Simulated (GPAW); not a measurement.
Two runs on K2Te (Fm-3m).

The database entry behind the starting cell differs from later determinations by our own check (0.1 to 0.3 % short, probably kX units), so it need not match the best structure at ambient conditions.

Symmetry: Fm-3m, No. 225, cubic system. Conventional cell: a = 8.152 Å, b = 8.152 Å, c = 8.152 Å, α = 90.00°, β = 90.00°, γ = 90.00°. Nearest to K lie 4 Te at 3.53 Å. Nearest to Te lie 8 K at 3.53 Å. Farther neighbours and most contacts between anions are not listed.

```
K Te
1.0
     0.00000    4.07600    4.07600
     4.07600    0.00000    4.07600
     4.07600    4.07600    0.00000
K Te
2 1
Direct
  0.25000 0.25000 0.25000
  0.75000 0.75000 0.75000
  0.00000 0.00000 0.00000
```

The cell and positions come from the Crystallography Open Database and are kept as given unless a step says otherwise. Spin-orbit coupling is left out unless a run names it.

The first (GPAW, G0W0 on LDA, PAW, 2×2×2 mesh, 211 bands, screening to 78 eV, Godby-Needs plasmon pole) moved the gap on the mesh from 1.97 eV to 3.49 eV.

**Question.** What gap does the second give (GPAW, one-shot HSE06 on LDA, PAW, 2×2×2 mesh, static)?

2.95 eV, that is −0.54 eV from the first. A hybrid holds a fixed share of exchange, and no screening is computed.

The 2×2×2 mesh is coarse for this cell, which bears on the long-range parts of exchange and screening.

Measured cost of this study's runs, whether or not they are used above (GPAW, K2Te, 3 atoms, cutoff 450 eV), on shared hosts:

| run | level | k-mesh | bands | screening cutoff | frequencies | hardware | wall time |
| --- | --- | --- | --- | --- | --- | --- | --- |
| SCF | LDA | 6×6×6 | – | – | – | 4 MPI ranks of Arm Neoverse V1 | 12 s |
| states at fixed density | LDA | 2×2×2 | 465 | – | – | 3 MPI ranks of Arm Neoverse V1 | 31 s |
| G0W0 | LDA | 2×2×2 | 211 | 78 eV | plasmon pole | 4 MPI ranks of Arm Neoverse V1 | 17 s |
| hybrid levels | HSE06 on LDA | 2×2×2 | – | – | – | 4 MPI ranks of Arm Neoverse V1 | 3.2 s |

Each time is that of one step. Some steps read the files of earlier runs, which need not all be listed here.

[Paths, hosts, dates, memory and timing lines, banners, echoed tables and standing remarks are left out of the program output.]

[Logs are printed without paths, hosts, clocks, repeated set-up lines and the standing remarks that a program may print on its own settings, such as how far it seeks lower states.]

[Runs of the session that timed out or met a known fault of the program may be left out.]

[Hosts, paths, dates, database ids (printed as entryN), source tags and the programs' standing remarks are cut or masked in the printed files.]
